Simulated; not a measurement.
**Fe3RhN: which magnetic order is lowest**

Does Fe3RhN prefer parallel or opposed moments?

Method: LDA; plane-wave spin-polarised DFT, collinear, default PAW files, self-consistent single point.

Report form: the programs' logs are mostly left out.

## 1. Starting point

The structure is cubic, space group Pm-3m (No. 221). The conventional cell has a = 3.839 Å, b = 3.839 Å, c = 3.839 Å, α = 90.00°, β = 90.00°, γ = 90.00°. Fe has 2 N at 1.92 Å nearest. Rh has 12 Fe at 2.71 Å nearest. Nearest to N lie 6 Fe at 1.92 Å. Farther neighbours and most contacts between anions are not listed.

Structure file:

```cif
data_structure
_symmetry_space_group_name_H-M 'Pm-3m'
_symmetry_Int_Tables_number 221
_cell_length_a 3.8394
_cell_length_b 3.8394
_cell_length_c 3.8394
_cell_angle_alpha 90.000
_cell_angle_beta 90.000
_cell_angle_gamma 90.000
_cell_volume 56.60
loop_
_atom_site_label
_atom_site_type_symbol
_atom_site_symmetry_multiplicity
_atom_site_Wyckoff_symbol
_atom_site_fract_x
_atom_site_fract_y
_atom_site_fract_z
_atom_site_occupancy
Fe1 Fe 3 c 0.00000 0.50000 0.50000 1
Rh1 Rh 1 a 0.00000 0.00000 0.00000 1
N1 N 1 b 0.50000 0.50000 0.50000 1
```

## 2. Run 1 (ferro +++)

The first start has every moment pointing the same way.

The input, input.yaml:

```yaml
crystal:
  lattice:
    - [3.8394358033, 0.0, 0.0]
    - [0.0, 3.8394358033, 0.0]
    - [0.0, 0.0, 3.8394358033]
  atoms:
    - { symbol: Fe, position: [0.0, 0.5, 0.5], spin: 2.8 }
    - { symbol: Fe, position: [0.5, 0.5, 0.0], spin: 2.8 }
    - { symbol: Fe, position: [0.5, 0.0, 0.5], spin: 2.8 }
    - { symbol: Rh, position: [0.0, 0.0, 0.0] }
    - { symbol: "N", position: [0.5, 0.5, 0.5] }
magnetization:
  spin_polarized: true
kpoints:
  mp_grid: { grid: [10, 10, 10] }
hamiltonian:
  xc: lda
scf:
  occupations: { method: fermi_dirac, width: 0.1 }
  lower_state_search: "off"
checkpoint:
  write: ground.run
  compress: false
  write_wavefunctions: false
  write_every: 100000
```

Run with:

```sh
$ dft run input.yaml --threads 4 --pin off --max-ram 8192MiB --backend cpu --events-out ev --progress --plain --runs-dir out
```

Run time: 8.3 s. Hardware: 4 threads of Intel Xeon Platinum 8488C (Sapphire Rapids), shared host; peak memory 0.55 GiB.

Site moment by atom:

```
atom  site moment (μB)
 Fe1              2.20
 Fe2              2.20
 Fe3              2.20
 Rh4              0.80
  N5              0.02
```

The run ends ferromagnetic, with moments up to 2.20 μB.

## 3. Order 2, typed as ferri ++−

Opposed moments come next; the k mesh has the same density, so that energies compare.

input.yaml: that of step 2 with these lines changed.

```diff
@@ -8,3 +8,3 @@
     - { symbol: Fe, position: [0.5, 0.5, 0.0], spin: 2.8 }
-    - { symbol: Fe, position: [0.5, 0.0, 0.5], spin: 2.8 }
+    - { symbol: Fe, position: [0.5, 0.0, 0.5], spin: -2.8 }
     - { symbol: Rh, position: [0.0, 0.0, 0.0] }
```

It took 13 s on 4 threads; peak memory 0.76 GiB; 47 s of CPU time.

Site moment by atom:

```
atom  site moment (μB)
 Fe1              2.08
 Fe2              2.08
 Fe3             -1.64
 Rh4              0.33
  N5             -0.01
```

The run ends ferrimagnetic, with moments up to 2.08 μB, 44.8 meV an atom above the first run in free energy.

## 4. Run 3 (antiferro q=(0,0,1/2) +−+−−+)

Wavevectors q are in fractions of the reciprocal vectors of the first cell as typed.

This order needs a doubled cell of 10 atoms.

input.yaml, the sections that differ from step 3:

```yaml
crystal:
  lattice:
    - [3.8394358033, 0.0, 0.0]
    - [0.0, 3.8394358033, 0.0]
    - [0.0, 0.0, 7.6788716066]
  atoms:
    - { symbol: Fe, position: [0.0, 0.5, 0.25], spin: 2.8 }
    - { symbol: Fe, position: [0.0, 0.5, 0.75], spin: -2.8 }
    - { symbol: Fe, position: [0.5, 0.5, 0.0], spin: 2.8 }
    - { symbol: Fe, position: [0.5, 0.5, 0.5], spin: -2.8 }
    - { symbol: Fe, position: [0.5, 0.0, 0.25], spin: -2.8 }
    - { symbol: Fe, position: [0.5, 0.0, 0.75], spin: 2.8 }
    - { symbol: Rh, position: [0.0, 0.0, 0.0] }
    - { symbol: Rh, position: [0.0, 0.0, 0.5] }
    - { symbol: "N", position: [0.5, 0.5, 0.25] }
    - { symbol: "N", position: [0.5, 0.5, 0.75] }
kpoints:
  mp_grid: { grid: [10, 10, 5] }
# magnetization, hamiltonian, scf, checkpoint: as in step 3
```

Wall time 23 s (4 threads); peak memory 1.1 GiB; 88 s of CPU time.

Site moment by atom:

```
atom  site moment (μB)
 Fe1              1.93
 Fe2             -1.93
 Fe3              1.91
 Fe4             -1.91
 Fe5             -1.93
 Fe6              1.93
 Rh7              0.33
 Rh8             -0.33
  N9              0.00
 N10              0.00
```

The run ends antiferromagnetic, with moments up to 1.93 μB, 28.8 meV an atom above the first run in free energy.

## 5. Start 4: antiferro q=(1/2,1/2,1/2) +−+−+−

The density is converged from the given moments; the state reached depends on that start.

The cell is doubled to 10 atoms to hold this order.

This run holds the same structure in another cell (a 3.839 → 7.679 Å, b 3.839 → 5.430 Å, c 7.679 → 5.430 Å, α 90.0 → 60.0°, β 90.0 → 45.0°, γ 90.0 → 45.0°).

input.yaml, the sections that differ from step 4:

```yaml
crystal:
  lattice:
    - [7.6788716066, 0.0, 0.0]
    - [3.8394358033, 3.8394358033, 0.0]
    - [3.8394358033, 0.0, 3.8394358033]
  atoms:
    - { symbol: Fe, position: [0.5, 0.5, 0.5], spin: 2.8 }
    - { symbol: Fe, position: [0.0, 0.5, 0.5], spin: -2.8 }
    - { symbol: Fe, position: [0.0, 0.5, 0.0], spin: 2.8 }
    - { symbol: Fe, position: [0.5, 0.5, 0.0], spin: -2.8 }
    - { symbol: Fe, position: [0.0, 0.0, 0.5], spin: 2.8 }
    - { symbol: Fe, position: [0.5, 0.0, 0.5], spin: -2.8 }
    - { symbol: Rh, position: [0.0, 0.0, 0.0] }
    - { symbol: Rh, position: [0.5, 0.0, 0.0] }
    - { symbol: "N", position: [0.75, 0.5, 0.5] }
    - { symbol: "N", position: [0.25, 0.5, 0.5] }
kpoints:
  mp_grid: { grid: [5, 10, 10] }
# magnetization, hamiltonian, scf, checkpoint: as in step 4
```

The job ended after 12 s (4 threads; peak memory 1.1 GiB; 44 s of CPU time).

The run ends antiferromagnetic, with moments up to 1.84 μB, 50.6 meV an atom above the first run in free energy.

## 6. Ranking

Lowest of the starts tried; no proof of the ground state. Ranking, by row:

```
                     typed order        final state  order kept  energy over the lowest (meV an atom)  energy (meV a magnetic atom)  largest moment (μB)  net moment (μB a cell)  atoms
                       ferro +++      ferromagnetic         yes                                     0                             0                2.204                   8.013      5
    antiferro q=(0,0,1/2) +-+--+  antiferromagnetic         yes                                 28.77                         47.95                1.928                       0     10
                       ferri ++-      ferrimagnetic         yes                                 44.79                         74.65                2.077                   3.051      5
antiferro q=(1/2,1/2,1/2) +-+-+-  antiferromagnetic         yes                                 50.59                         84.32                1.839                       0     10
```

## 7. What came out

```json
{
  "lowest state found": "ferromagnetic (typed ferro +++)",
  "largest site moment in that state": "2.20 μB",
  "net moment a cell in that state": "8.01 μB",
  "next state": "antiferromagnetic, 47.9 meV a magnetic atom higher"
}
```

**Reading.** Of the runs that finished, the ferromagnetic state from the start «ferro +++» lies lowest, with moments up to 2.20 μB, 48 meV a magnetic atom below the next, an antiferromagnetic state. A coupling run on the lowest state with moments reads a negative rotation (-40 meV a cell at q = (0.00, 0.00, -0.50) of its cell, a point of a coarse mesh), so another order, collinear or not, may lie lower; for orders in the ranking the self-consistent energies outweigh this reading. These are free energies at a smearing of 0.1 eV; extrapolated to zero width the step to the next state is 55.3 meV a magnetic atom.

What this leaves open: Only free energies at a smearing of 0.1 eV are compared; with states at the Fermi level the differences shift at zero width. Only 4 distinct collinear end states were compared; further patterns, canted and longer-period orders are not in the ranking. The cell is a computed entry of a database, at its computed volume; whether it is the phase that this substance takes at low temperature was not checked, so the results belong to this structure alone. The self-consistent state leaves out spin–orbit coupling, though moments sit on 4d or 5d atoms. The program's own search for lower states was off in the run that this rests on.

[Logs and program files are shortened in this print: banners, set-up blocks, solver, clock and traceback lines can be left out without a mark of their own.]

[Logs are printed without paths, hosts, clocks, repeated set-up lines and the standing remarks that a program may print on its own settings, such as how far it seeks lower states.]

[Hosts, paths, dates, database ids (printed as entryN), source tags and the programs' standing remarks are cut or masked in the printed files.]

[Where a cell is said to come from a database of computed structures, the database is the Materials Project.]
